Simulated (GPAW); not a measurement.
**CuI (P4/nmm): G0W0 on several meshes in GPAW**

How does the mesh move the gap of CuI (P4/nmm)?

Method: LDA and many-body steps on it, plane waves, in GPAW 26.7.0.

This is a report of a sequence of runs, with most program output left out.

## 1. The structure

Symmetry: P4/nmm, No. 129, tetragonal system. Conventional cell: a = 4.090 Å, b = 4.090 Å, c = 6.551 Å, α = 90.00°, β = 90.00°, γ = 90.00°. Nearest to Cu lie 4 I at 2.65 Å and 4 Cu at 2.89 Å. I has 4 Cu at 2.65 Å nearest. Farther neighbours and most contacts between anions are not listed.

As a file:

```cif
data_structure
_symmetry_space_group_name_H-M 'P 1'
_symmetry_Int_Tables_number 1
_cell_length_a 4.0902
_cell_length_b 4.0902
_cell_length_c 6.5515
_cell_angle_alpha 90.000
_cell_angle_beta 90.000
_cell_angle_gamma 90.000
_cell_volume 109.60
loop_
_atom_site_label
_atom_site_type_symbol
_atom_site_fract_x
_atom_site_fract_y
_atom_site_fract_z
_atom_site_occupancy
Cu1 Cu 0.50000 0.50000 0.00000 1
Cu2 Cu 0.00000 0.00000 0.00000 1
I3 I 0.50000 0.00000 0.25697 1
I4 I 0.00000 0.50000 0.74303 1
```

The cell and positions are those that the Materials Project relaxed with its own functionals (PBE, PBE+U or r2SCAN), kept fixed. This is not the form that CuI usually takes at ambient conditions. Spin-orbit coupling is left out unless a step names it.

## 2. Empty states on the mesh, 4×4×2 mesh, 258 bands

This step: GPAW 26.7.0; DFT, LDA, plane waves, PAW.

The sums over transitions need many empty states on a uniform mesh; this step solves for them.

run.py reads:

```python
import json
import numpy as np
from gpaw.mpi import world
from gpaw import GPAW

calc = GPAW('gs.gpw').fixed_density(kpts={'size': (4, 4, 2), 'gamma': True},
    nbands=301,
    convergence={'bands': 258},
    txt='nscf.txt')
calc.write('full.gpw', mode='all')
res = {}
kpts = calc.get_ibz_k_points()
res['kpts'] = kpts
res['eigenvalues'] = [calc.get_eigenvalues(kpt=k) for k in range(len(kpts))]
res['n_electrons'] = calc.get_number_of_electrons()

if world.rank == 0:
    with open('result.json', 'w') as f:
        json.dump(res, f, default=lambda x: x.tolist())
```

The run is started by

```console
$ mpirun -n 4 gpaw python run.py
```

Run time: 2.2 min. Hardware: 4 MPI ranks of Arm Neoverse V2, shared host; peak memory 1.2 GiB.

Numbers from this step:

| Quantity | Value |
| --- | --- |
| gap | 1.411 eV |
| k of the valence top | 0, 0, 0 |
| k of the conduction bottom | 0, 0, 0 |
| least direct gap | 1.411 eV |
| k points computed | 12 |
| lowest point of the top converged band, above the valence top | 89.8778 eV |

On this mesh the gap is 1.411 eV.

## 3. 4×4×2

G0W0 replaces the xc potential by the self-energy, built once from these orbitals. Only a window of levels is corrected, while the sums run over the empty bands that the input names.

This step: G0W0 on LDA, plane waves, PAW.

run.py reads:

```python
import json
import numpy as np
from gpaw.mpi import world
from gpaw.response.g0w0 import G0W0

gw = G0W0('full.gpw',
    filename='gw',
    kpts=[0],
    bands=(16, 20),
    ecut=60,
    nbands=115,
    integrate_gamma='WS',
    ppa=True)
gw.calculate()
res = {mode: {k: v for k, v in r.items() if k != 'sigma_eskwn'}
       for mode, r in gw.all_results.items()}

if world.rank == 0:
    with open('result.json', 'w') as f:
        json.dump(res, f, default=lambda x: x.tolist())
```

The run is started by

```console
$ mpirun -n 4 gpaw python run.py
```

Wall time 39 s (4 MPI ranks); peak memory 1.3 GiB.

This step gave:

```
G0W0 gap on the points computed              : 2.867 eV
least direct G0W0 gap on the computed points : 2.867 eV
Z at the valence top                         : 0.7618
Z at the conduction bottom                   : 0.8188
starting gap on the mesh                     : 1.411 eV
k of the valence top                         : 0, 0, 0
k of the conduction bottom                   : 0, 0, 0
```

The gap on the mesh goes from 1.41 eV to 2.87 eV, a correction of +1.46 eV.

## 4. Empty states on the mesh, 2×2×1 mesh, 125 bands

This step: DFT, LDA, plane waves, PAW.

run.py reads:

```python
import json
import numpy as np
from gpaw.mpi import world
from gpaw import GPAW

calc = GPAW('gs.gpw').fixed_density(kpts={'size': (2, 2, 1), 'gamma': True},
    nbands=145,
    convergence={'bands': 125},
    txt='nscf.txt')
calc.write('full.gpw', mode='all')
res = {}
kpts = calc.get_ibz_k_points()
res['kpts'] = kpts
res['eigenvalues'] = [calc.get_eigenvalues(kpt=k) for k in range(len(kpts))]
res['n_electrons'] = calc.get_number_of_electrons()

if world.rank == 0:
    with open('result.json', 'w') as f:
        json.dump(res, f, default=lambda x: x.tolist())
```

The run is started by

```console
$ mpirun -n 4 gpaw python run.py
```

It took 13 s on 4 MPI ranks; peak memory 0.71 GiB.

This step gave:

| Item | Value |
| --- | --- |
| gap | 1.411 eV |
| k of the valence top | 0, 0, 0 |
| k of the conduction bottom | 0, 0, 0 |
| least direct gap | 1.411 eV |
| k points computed | 3 |
| lowest point of the top converged band, above the valence top | 50.5472 eV |

On this mesh the gap is 1.411 eV.

## 5. 2×2×1

This step: G0W0 on LDA, plane waves, PAW.

run.py reads:

```python
import json
import numpy as np
from gpaw.mpi import world
from gpaw.response.g0w0 import G0W0

gw = G0W0('full.gpw',
    filename='gw',
    kpts=[0],
    bands=(16, 20),
    ecut=60,
    nbands=115,
    integrate_gamma='WS',
    ppa=True)
gw.calculate()
res = {mode: {k: v for k, v in r.items() if k != 'sigma_eskwn'}
       for mode, r in gw.all_results.items()}

if world.rank == 0:
    with open('result.json', 'w') as f:
        json.dump(res, f, default=lambda x: x.tolist())
```

The run is started by

```console
$ mpirun -n 4 gpaw python run.py
```

The job ended after 5.5 s (4 MPI ranks; peak memory 1.2 GiB).

Numbers from this step:

- G0W0 gap on the points computed: 2.574 eV
- least direct G0W0 gap on the computed points: 2.574 eV
- Z at the valence top: 0.7478
- Z at the conduction bottom: 0.8041
- starting gap on the mesh: 1.411 eV
- k of the valence top: 0, 0, 0
- k of the conduction bottom: 0, 0, 0

Against G0W0 in GPAW (4×4×2 mesh, 115 bands, screening to 60 eV, Godby-Needs plasmon pole), the gap moves by −0.293 eV.

## 6. Side by side

Times are wall times on 4 MPI ranks of Arm Neoverse V2, shared host, good to a factor of about two.

```csv
run,mesh,bands,screening cutoff (eV),DFT gap (eV),gap on the mesh (eV),direct (eV),time
4×4×2,4×4×2,115,60,1.411,2.867,2.867,39 s
2×2×1,2×2×1,115,60,1.411,2.574,2.574,5.5 s
```

## 7. Summary of results

- 4×4×2: 2.867 eV
- 2×2×1: 2.574 eV
- known limits: not at the basis limit; d shell near the gap, gap tends to lie low; no spin-orbit coupling; coarse k mesh

What this shows: 2×2×1: −0.293 eV against 4×4×2. Bands and cutoff are finite, so the gap is not at the basis limit. The miss can reach some tenths of an eV and take either sign; the mesh is an error of its own. These stock PAW sets were not made for GW; the filled d or f shell of I lies in the frozen core, which bears on start and correction. In the G0W0 runs levels were corrected at 1 k point alone, so a gap called «on the mesh» is the least over those, and an edge elsewhere would be missed. The 4×4×2 mesh is coarse for this cell, which bears on the long-range parts of exchange and screening. Mesh or cutoff lie under what a gap needs, so these runs test behaviour and cost; their gaps are not to be quoted. A d shell, filled or nearly so, lies near the gap. One-shot GW converges very slowly in bands there, not always from below, and on a semilocal start the gap tends to come out low; starts rich in exact exchange can overshoot instead. The many-body steps are scalar-relativistic: spin-orbit coupling is not in them.

[Paths, hosts, dates, memory and timing lines, banners, echoed tables and standing remarks are left out of the program output.]

[Logs are printed without paths, hosts, clocks, repeated set-up lines and the standing remarks that a program may print on its own settings, such as how far it seeks lower states.]

[Runs of the session that timed out or met a known fault of the program may be left out.]

[Hosts, paths, dates, database ids (printed as entryN), source tags and the programs' standing remarks are cut or masked in the printed files.]
